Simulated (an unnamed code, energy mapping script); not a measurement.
# EuO in the rock-salt structure: J from the energies of magnetic orders, part 3 of 3

How strongly do the moments of EuO in the rock-salt structure couple under PBE+U (6 eV)? The plan is to run several orders and fit a Heisenberg model.

PBE with U = 6 eV on Eu f, ortho-atomic projectors; plane waves, U on orthogonalised atomic orbitals unless named otherwise, collinear spin, no spin–orbit coupling.

So far. Step 9 (Parallel start in cell C (6 atoms)): The run ends ferromagnetic. For each magnetic atom its energy differs from the parallel run of the first cell by -0.22 meV, an error that one common reference would have brought in. Step 10 (Run 6 (uncompensated ++−; cell C, 6 atoms)): The run ends ferrimagnetic, 13.85 meV a magnetic atom above the parallel order of its cell.

## Step 11: Parallel start in cell D (6 atoms)

The parallel order again, as the reference for this cell.

This run holds the same structure in another cell (c 8.190 → 8.972 Å, α 102.9 → 90.0°, β 102.9 → 90.0°, γ 90.0 → 120.0°).

Input file input.yaml:

```yaml
crystal:
  lattice:
    - [0.0, 2.58989784, 2.58989784]
    - [-2.58989784, 0.0, -2.58989784]
    - [-5.17979568, -5.17979568, 5.17979568]
  atoms:
    - { symbol: Eu, position: [0.0, 0.0, 0.0], spin: 7.0 }
    - { symbol: Eu, position: [0.333333333, 0.666666667, 0.666666667], spin: 7.0 }
    - { symbol: Eu, position: [0.666666667, 0.333333333, 0.333333333], spin: 7.0 }
    - { symbol: O, position: [0.666666667, 0.333333333, 0.833333333] }
    - { symbol: O, position: [0.0, 0.0, 0.5] }
    - { symbol: O, position: [0.333333333, 0.666666667, 0.166666667] }
magnetization:
  spin_polarized: true
kpoints:
  mp_grid: { grid: [8, 8, 3] }
hamiltonian:
  xc: pbe
  hubbard:
    sites:
      - { species: Eu, l: f, u_eff: 6.0 }
      - { site: 0, l: f, u_eff: 6.0, starting_ns: [{ spin: up, occupation_matrix: eu1_major }, { spin: down, occupation_matrix: eu1_minor }] }
      - { site: 1, l: f, u_eff: 6.0, starting_ns: [{ spin: up, occupation_matrix: eu1_major }, { spin: down, occupation_matrix: eu1_minor }] }
      - { site: 2, l: f, u_eff: 6.0, starting_ns: [{ spin: up, occupation_matrix: eu1_major }, { spin: down, occupation_matrix: eu1_minor }] }
    projectors: ortho-atomic
    occupation_matrices:
      eu1_major:
        matrix:
          - [0.99, 0.0, 0.0, 0.0, 0.0, 0.0, 0.0]
          - [0.0, 0.992, 0.0, 0.0, 0.0, 0.002, 0.0]
          - [0.0, 0.0, 0.992, 0.0, 0.0, 0.0, -0.002]
          - [0.0, 0.0, 0.0, 0.994, 0.0, 0.0, 0.0]
          - [0.0, 0.0, 0.0, 0.0, 0.987, 0.0, 0.0]
          - [0.0, 0.002, 0.0, 0.0, 0.0, 0.991, 0.0]
          - [0.0, 0.0, -0.002, 0.0, 0.0, 0.0, 0.991]
      eu1_minor:
        matrix:
          - [0.004, 0.0, 0.0, 0.0, 0.0, 0.0, 0.0]
          - [0.0, 0.003, 0.0, 0.0, 0.0, -0.001, 0.0]
          - [0.0, 0.0, 0.003, 0.0, 0.0, 0.0, 0.001]
          - [0.0, 0.0, 0.0, 0.002, 0.0, 0.0, 0.0]
          - [0.0, 0.0, 0.0, 0.0, 0.001, 0.0, 0.0]
          - [0.0, -0.001, 0.0, 0.0, 0.0, 0.003, 0.0]
          - [0.0, 0.0, 0.001, 0.0, 0.0, 0.0, 0.003]
scf:
  occupations: { method: fermi_dirac, width: 0.05 }
output:
  eigenvalues: true
```

Run with:

```
$ dft run input.yaml --threads 4 --pin off --max-ram 8192MiB --backend cpu --events-out ev --progress --plain --runs-dir out
```

Numbers of over 12 decimals in the logs are rounded to 6 here.

Output:

```text
[...]
Crystal: 6 atoms, lattice volume = 104.232 Å³
Basis set: ecut = 420 eV, 1973 PW (Γ)
Bands: 54, of which v1, the nominal top of the filled ones, is band 35 counted from 1 (34 counted from 0)
Symmetry: 12 space group operations
k-points: 57 of 192
[...]
Starting moments: Σ|m| = 21 μB on 3 of 6 sites
[...]
k-point 1 ↑: bands = [... 31 lower, 11.6558, 11.6558, 11.6764, 11.6764, 11.6893, 11.6963, 11.6990, 11.7041, ... 15 higher]
  k-point 2 ↑: bands = [... 31 lower, 11.6490, 11.6574, 11.6624, 11.6768, 11.6905, 11.6917, 11.7340, 11.7472, ... 15 higher]
  k-point 56 ↓: bands = [... 31 lower, 19.5144, 19.6799, 19.7705, 20.3275, 20.9023, 21.5190, 21.6312, 21.6437, ... 15 higher]
Occupation matrices written to <dir>
[key lines of the parts left out:]
SCF converged after 13 iterations
Magnetization: 21.0000 μB (45.0000 up, 24.0000 down)
Free energy (F): -28009.583087 eV
Fermi energy:    12.591145 eV
```

Run time: 46 s. Hardware: 4 threads of Arm Neoverse N1, shared host; peak memory 0.84 GiB; 2.4 min of CPU time.

The run ends ferromagnetic. For each magnetic atom its energy differs from the parallel run of the first cell by -0.31 meV, an error that one common reference would have brought in.

## Step 12: Uncompensated ++− start in cell D (6 atoms)

This order reverses 4 of the 12 neighbours at 3.66 Å, 4 of the 6 neighbours at 5.18 Å and 12 of the 24 neighbours at 6.34 Å, counted for an average magnetic atom.

input.yaml, as its differences from that of step 11:

```diff
@@ -8,3 +8,3 @@
     - { symbol: Eu, position: [0.333333333, 0.666666667, 0.666666667], spin: 7.0 }
-    - { symbol: Eu, position: [0.666666667, 0.333333333, 0.333333333], spin: 7.0 }
+    - { symbol: Eu, position: [0.666666667, 0.333333333, 0.333333333], spin: -7.0 }
     - { symbol: O, position: [0.666666667, 0.333333333, 0.833333333] }
@@ -23,3 +23,3 @@
       - { site: 1, l: f, u_eff: 6.0, starting_ns: [{ spin: up, occupation_matrix: eu1_major }, { spin: down, occupation_matrix: eu1_minor }] }
-      - { site: 2, l: f, u_eff: 6.0, starting_ns: [{ spin: up, occupation_matrix: eu1_major }, { spin: down, occupation_matrix: eu1_minor }] }
+      - { site: 2, l: f, u_eff: 6.0, starting_ns: [{ spin: up, occupation_matrix: eu1_minor }, { spin: down, occupation_matrix: eu1_major }] }
     projectors: ortho-atomic
```

Output:

```text
[...]
Crystal: 6 atoms, lattice volume = 104.232 Å³
Basis set: ecut = 420 eV, 1973 PW (Γ)
Bands: 54, of which v1, the nominal top of the filled ones, is band 35 counted from 1 (34 counted from 0)
Symmetry: 4 space group operations
k-points: 57 of 192
[...]
Starting moments: Σ|m| = 21 μB on 3 of 6 sites
[...]
k-point 1 ↑: bands = [... 31 lower, 11.7314, 11.7892, 11.8462, 11.8462, 12.1241, 12.1951, 12.1951, 14.3580, ... 15 higher]
  k-point 2 ↑: bands = [... 31 lower, 11.7206, 11.7838, 11.7853, 11.8247, 12.0658, 12.1239, 12.1738, 14.4081, ... 15 higher]
  k-point 56 ↓: bands = [... 31 lower, 13.6337, 14.8571, 16.5569, 17.8080, 18.0496, 18.3330, 18.7965, 19.1201, ... 15 higher]
Occupation matrices written to <dir>
[key lines of the parts left out:]
SCF converged after 14 iterations
Magnetization: 7.0000 μB (38.0000 up, 31.0000 down)
Free energy (F): -28009.545237 eV
Fermi energy:    12.651346 eV
```

The job ended after 55 s (4 threads; peak memory 0.86 GiB).

The run ends ferrimagnetic, 12.54 meV a magnetic atom above the parallel order of its cell.

## Step 13: Parallel start in cell E (6 atoms)

A new cell needs its own zero of energy.

This run holds the same structure in another cell (b 3.663 → 5.180 Å, c 8.972 → 6.344 Å, α 90.0 → 114.1°, β 90.0 → 106.8°, γ 120.0 → 90.0°).

Input file input.yaml:

```yaml
crystal:
  lattice:
    - [0.0, -2.58989784, -2.58989784]
    - [-5.17979568, 0.0, 0.0]
    - [2.58989784, 5.17979568, -2.58989784]
  atoms:
    - { symbol: Eu, position: [0.666666667, 0.666666667, 0.333333333], spin: 7.0 }
    - { symbol: Eu, position: [0.333333333, 0.333333333, 0.666666667], spin: 7.0 }
    - { symbol: Eu, position: [0.0, 0.0, 0.0], spin: 7.0 }
    - { symbol: O, position: [0.666666667, 0.166666667, 0.333333333] }
    - { symbol: O, position: [0.333333333, 0.833333333, 0.666666667] }
    - { symbol: O, position: [0.0, 0.5, 0.0] }
magnetization:
  spin_polarized: true
kpoints:
  mp_grid: { grid: [7, 7, 7] }
hamiltonian:
  xc: pbe
  hubbard:
    sites:
      - { species: Eu, l: f, u_eff: 6.0 }
      - { site: 0, l: f, u_eff: 6.0, starting_ns: [{ spin: up, occupation_matrix: eu1_major }, { spin: down, occupation_matrix: eu1_minor }] }
      - { site: 1, l: f, u_eff: 6.0, starting_ns: [{ spin: up, occupation_matrix: eu1_major }, { spin: down, occupation_matrix: eu1_minor }] }
      - { site: 2, l: f, u_eff: 6.0, starting_ns: [{ spin: up, occupation_matrix: eu1_major }, { spin: down, occupation_matrix: eu1_minor }] }
    projectors: ortho-atomic
    occupation_matrices:
      eu1_major:
        matrix:
          - [0.99, 0.0, 0.0, 0.0, 0.0, 0.0, 0.0]
          - [0.0, 0.992, 0.0, 0.0, 0.0, 0.002, 0.0]
          - [0.0, 0.0, 0.992, 0.0, 0.0, 0.0, -0.002]
          - [0.0, 0.0, 0.0, 0.994, 0.0, 0.0, 0.0]
          - [0.0, 0.0, 0.0, 0.0, 0.987, 0.0, 0.0]
          - [0.0, 0.002, 0.0, 0.0, 0.0, 0.991, 0.0]
          - [0.0, 0.0, -0.002, 0.0, 0.0, 0.0, 0.991]
      eu1_minor:
        matrix:
          - [0.004, 0.0, 0.0, 0.0, 0.0, 0.0, 0.0]
          - [0.0, 0.003, 0.0, 0.0, 0.0, -0.001, 0.0]
          - [0.0, 0.0, 0.003, 0.0, 0.0, 0.0, 0.001]
          - [0.0, 0.0, 0.0, 0.002, 0.0, 0.0, 0.0]
          - [0.0, 0.0, 0.0, 0.0, 0.001, 0.0, 0.0]
          - [0.0, -0.001, 0.0, 0.0, 0.0, 0.003, 0.0]
          - [0.0, 0.0, 0.001, 0.0, 0.0, 0.0, 0.003]
scf:
  occupations: { method: fermi_dirac, width: 0.05 }
output:
  eigenvalues: true
```

Output:

```text
[...]
Crystal: 6 atoms, lattice volume = 104.232 Å³
Basis set: ecut = 420 eV, 2005 PW (Γ)
Bands: 54, of which v1, the nominal top of the filled ones, is band 35 counted from 1 (34 counted from 0)
Symmetry: 12 space group operations
k-points: 100 of 343
[...]
Starting moments: Σ|m| = 21 μB on 3 of 6 sites
[...]
k-point 1 ↑: bands = [... 31 lower, 11.5943, 11.6231, 11.6413, 11.6528, 11.6628, 11.6723, 11.6811, 11.6926, ... 15 higher]
  k-point 2 ↑: bands = [... 31 lower, 11.5785, 11.6137, 11.6433, 11.6530, 11.6691, 11.6854, 11.7033, 11.7162, ... 15 higher]
  k-point 99 ↓: bands = [... 31 lower, 19.4068, 19.4802, 19.7947, 20.0189, 21.4244, 21.5681, 21.6356, 21.6701, ... 15 higher]
Occupation matrices written to <dir>
[key lines of the parts left out:]
SCF converged after 14 iterations
Magnetization: 21.0000 μB (45.0000 up, 24.0000 down)
Free energy (F): -28009.583185 eV
Fermi energy:    12.644412 eV
```

The job ended after 1.8 min (4 threads; peak memory 1.2 GiB).

The run ends ferromagnetic. For each magnetic atom its energy differs from the parallel run of the first cell by -0.39 meV, an error that one common reference would have brought in.

## Step 14: Order 10: uncompensated ++−, cell E of 6 atoms

This order reverses 6.67 of the 12 neighbours at 3.66 Å, 2.67 of the 6 neighbours at 5.18 Å and 8 of the 24 neighbours at 6.34 Å, counted for an average magnetic atom.

input.yaml, as its differences from that of step 13:

```diff
@@ -8,3 +8,3 @@
     - { symbol: Eu, position: [0.333333333, 0.333333333, 0.666666667], spin: 7.0 }
-    - { symbol: Eu, position: [0.0, 0.0, 0.0], spin: 7.0 }
+    - { symbol: Eu, position: [0.0, 0.0, 0.0], spin: -7.0 }
     - { symbol: O, position: [0.666666667, 0.166666667, 0.333333333] }
@@ -23,3 +23,3 @@
       - { site: 1, l: f, u_eff: 6.0, starting_ns: [{ spin: up, occupation_matrix: eu1_major }, { spin: down, occupation_matrix: eu1_minor }] }
-      - { site: 2, l: f, u_eff: 6.0, starting_ns: [{ spin: up, occupation_matrix: eu1_major }, { spin: down, occupation_matrix: eu1_minor }] }
+      - { site: 2, l: f, u_eff: 6.0, starting_ns: [{ spin: up, occupation_matrix: eu1_minor }, { spin: down, occupation_matrix: eu1_major }] }
     projectors: ortho-atomic
```

Output:

```text
[...]
Crystal: 6 atoms, lattice volume = 104.232 Å³
Basis set: ecut = 420 eV, 2005 PW (Γ)
Bands: 54, of which v1, the nominal top of the filled ones, is band 35 counted from 1 (34 counted from 0)
Symmetry: 4 space group operations
k-points: 100 of 343
[...]
Starting moments: Σ|m| = 21 μB on 3 of 6 sites
[...]
k-point 1 ↑: bands = [... 31 lower, 11.6858, 11.7294, 11.7336, 11.8485, 12.1220, 12.1836, 12.1881, 14.0694, ... 15 higher]
  k-point 2 ↑: bands = [... 31 lower, 11.7238, 11.7398, 11.7827, 11.9031, 12.0116, 12.1009, 12.1296, 13.6431, ... 15 higher]
  k-point 99 ↓: bands = [... 31 lower, 15.4925, 16.1065, 16.5556, 16.9305, 17.3954, 17.6662, 18.6824, 18.9206, ... 15 higher]
Occupation matrices written to <dir>
[key lines of the parts left out:]
SCF converged after 15 iterations
Magnetization: 7.0000 μB (38.0000 up, 31.0000 down)
Free energy (F): -28009.529259 eV
Fermi energy:    12.684735 eV
```

It took 82 s on 4 threads; peak memory 1.2 GiB; 4.6 min of CPU time.

The run ends ferrimagnetic, 17.94 meV a magnetic atom above the parallel order of its cell.

## Step 15: The fit

Each energy difference is a sum of couplings weighted by the pairs that the order reverses. A few near shells are fitted to the differences by least squares. Energies are those extrapolated to zero occupation width, not the free energies F.

Energies from the parallel order of the same cell:

| order | atoms | energy (meV a magnetic atom) | moments (μB) | moments kept as typed | opposed neighbours at 3.66, 5.18, 6.34 Å |
| --- | --- | --- | --- | --- | --- |
| parallel in cell A | 4 | 0.00 | 6.77 | yes | 0, 0, 0 |
| compensated +− in cell A | 4 | 19.30 | 6.76 | yes | 8, 0, 16 |
| parallel in cell B | 4 | 0.00 | 6.77 | yes | 0, 0, 0 |
| compensated +− in cell B | 4 | 18.43 | 6.76 | yes | 6, 6, 12 |
| parallel in cell C | 6 | 0.00 | 6.77 | yes | 0, 0, 0 |
| uncompensated ++− in cell C | 6 | 13.85 | 6.76 to 6.77 | yes | 5.33, 1.33, 16 |
| parallel in cell D | 6 | 0.00 | 6.77 | yes | 0, 0, 0 |
| uncompensated ++− in cell D | 6 | 12.54 | 6.76 | yes | 4, 4, 12 |
| parallel in cell E | 6 | 0.00 | 6.77 | yes | 0, 0, 0 |
| uncompensated ++− in cell E | 6 | 17.94 | 6.76 to 6.77 | yes | 6.67, 2.67, 8 |

Fitted to E = −Σ J e·e over ordered pairs of unit vectors (J > 0 favours parallel moments):

```csv
pair,distance (Å),neighbours,J (meV)
Eu–Eu,3.66,12,1.19
Eu–Eu,5.18,6,0.336
Eu–Eu,6.34,24,0.00521
Eu–Eu,7.33,12,0.0116
```

Adding the shell at 8.19 Å gives 1.2, 0.33, 0.0037, 0.013 and 0.0072 meV and a mean-field temperature of 129 K, an exact solve that tests nothing.

In mean field these couplings order at 128 K, at q = 0 (the pattern repeats with the chemical cell).

## Step 16: Ordering temperature by Monte Carlo

Mean field ignores fluctuations and overstates the ordering temperature, so the model is also sampled. The heat capacity peaks where order sets in.

Classical unit spins with these couplings on 8×8×8 copies of a cell that holds the lowest order (512 spins), heat-bath sweeps, cooled from random directions, 831 sweeps to settle and 2493 measured at each temperature, averaged over 4 runs.

```
T (K)  order along the lowest pattern  net moment  heat capacity (k_B a spin)
 15.4                            0.95        0.95                        1.08
 26.4                            0.91        0.91                        1.08
 42.8                            0.85        0.85                        1.14
 53.7                            0.81        0.81                        1.26
 64.7                            0.75        0.75                        1.39
 81.1                            0.65        0.65                        1.75
 92.0                            0.55        0.55                        1.90
  103                            0.40        0.40                        2.23
  114                            0.21        0.21                        1.05
  130                            0.12        0.12                        0.37
  141                            0.10        0.10                        0.25
```

The smoothed heat capacity peaks at 100 K.

## Step 17: What came out

```
lowest order tried                    : parallel
largest fitted value, Eu–Eu at 3.66 Å : 1.19 meV
ordering temperature, mean field      : 128 K
heat-capacity peak, Monte Carlo       : 100 K
```

**Reading.** Of the orders tried, EuO in the rock-salt structure prefers parallel moments under PBE+U (6 eV), and the heat capacity of the fitted model peaks near 100 K (Monte Carlo, classical spins). The largest fitted coupling is the Eu–Eu pair at 3.66 Å, ferromagnetic at 1.2 meV, across a ligand at about 90°. The orders also reverse pairs at 8.19 Å, which are not fitted, so the fitted values hold their part too. With 5 differences for 4 couplings the fit misses by 0.088 meV at most, a small part of the spread. In the fitted orders moments change by up to 0.22 % against the parallel run of the same cell, so their size stays put. Monte Carlo puts the peak at 0.78 of the mean-field temperature, since mean field leaves out fluctuations. In tests on simple cubic and body-centred models such peaks lay 5 to 6 % under the bulk value. The parallel order holds 7 μB a magnetic atom, spin 3.5; the common factor (S+1)/S would raise the classical 100 K to 129 K, a correction that often overshoots. The classical value and the one scaled by (S+1)/S differ by a factor of 1.3, so closeness of either to the measured temperature is partly a matter of convention. The cell was built from a prototype and relaxed; a distortion that needs a larger cell, or another structure that the compound may prefer, is not captured.

Computed beside measured:

| quantity | measured | PBE (U 6 eV) | PBE+U (6 eV), Monte Carlo | PBE+U (6 eV), Monte Carlo × (S+1)/S |
| --- | --- | --- | --- | --- |
| lattice constant a (Å) | 5.144 | 5.180 (+0.7 %) | - | - |
| ordering temperature (spin model) (K) | 69 | - | 100 (+45.5 %) | 129 (+87.1 %) |

Measured values from arxiv:0903.1632 (2009) and arxiv:1611.07465 (2016).

**Verdict.** The lattice constant a is off by +0.7 %. The ordering temperature is off by +45.5 % at PBE+U (6 eV), Monte Carlo: a clear miss. The grades are ours: good and fair within 0.7 and 1.5 % for the lattice constant a. Zero-point motion and thermal expansion (measured at up to 300 K) are not in the computed lattice constants.

[Logs and program files are shortened in this print: banners, set-up blocks, solver, clock and traceback lines can be left out without a mark of their own.]

[Logs are printed without paths, hosts, clocks, repeated set-up lines and the standing remarks that a program may print on its own settings, such as how far it seeks lower states.]

[Hosts, paths, dates, database ids (printed as entryN), source tags and the programs' standing remarks are cut or masked in the printed files.]

[Where a cell is said to come from a database of computed structures, the database is the Materials Project.]
